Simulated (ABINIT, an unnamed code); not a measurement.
Planning a run of ABINIT 10.8.3.22 (patched build) on AlP (P6_3mc). The input:

```
acell 3*1.0 Angstrom
rprim 
  3.863482788917 0.000000000021 0.000000000000
  -1.931741394477 3.345874242275 0.000000000000
  0.000000000000 0.000000000000 6.341443150000
ntypat 2
znucl 13 15
natom 4
typat 1 1 2 2
xred 
  0.333333333333 0.666666666667 0.000069000000
  0.666666666667 0.333333333333 0.500069000000
  0.333333333333 0.666666666667 0.374931000000
  0.666666666667 0.333333333333 0.874931000000
pp_dirpath "pseudos"
pseudos "Al.upf, P.upf"
ecut 18
ngkpt 6 6 4
nshiftk 1
shiftk 0 0 0
kptopt 1
chksymbreak 0
iscf -2
irdden 1
istwfk *1
nband 91
nbdbuf 8
tolwfr 1e-09
nstep 60
prtvol 0
indata_prefix "in"
outdata_prefix "out"
tmpdata_prefix "tmp"
```

```sh
abinit run.abi > log
```

Estimate wall time and host memory on 1 MPI rank of Arm Neoverse V1, shared host.

It took 90 s; on shared hardware allow 45 s to 3 min. Peak host memory was 0.12 GiB.

[Paths, hosts, dates, memory and timing lines, banners, echoed tables and standing remarks are left out of the program output.]

[Logs are printed without paths, hosts, clocks, repeated set-up lines and the standing remarks that a program may print on its own settings, such as how far it seeks lower states.]

[Runs of the session that timed out or met a known fault of the program may be left out.]

[Hosts, paths, dates, database ids (printed as entryN), source tags and the programs' standing remarks are cut or masked in the printed files.]

[G0W0 gaps are taken among the corrected bands and points alone; a level outside them can change the order at an edge.]

[Where the unnamed code stands beside ABINIT at settings called matched, ABINIT's density can come from a denser mesh and the files from another edition; pairs whose starting gaps differed by over 0.03 eV were left out, so agreement reads better than it is.]
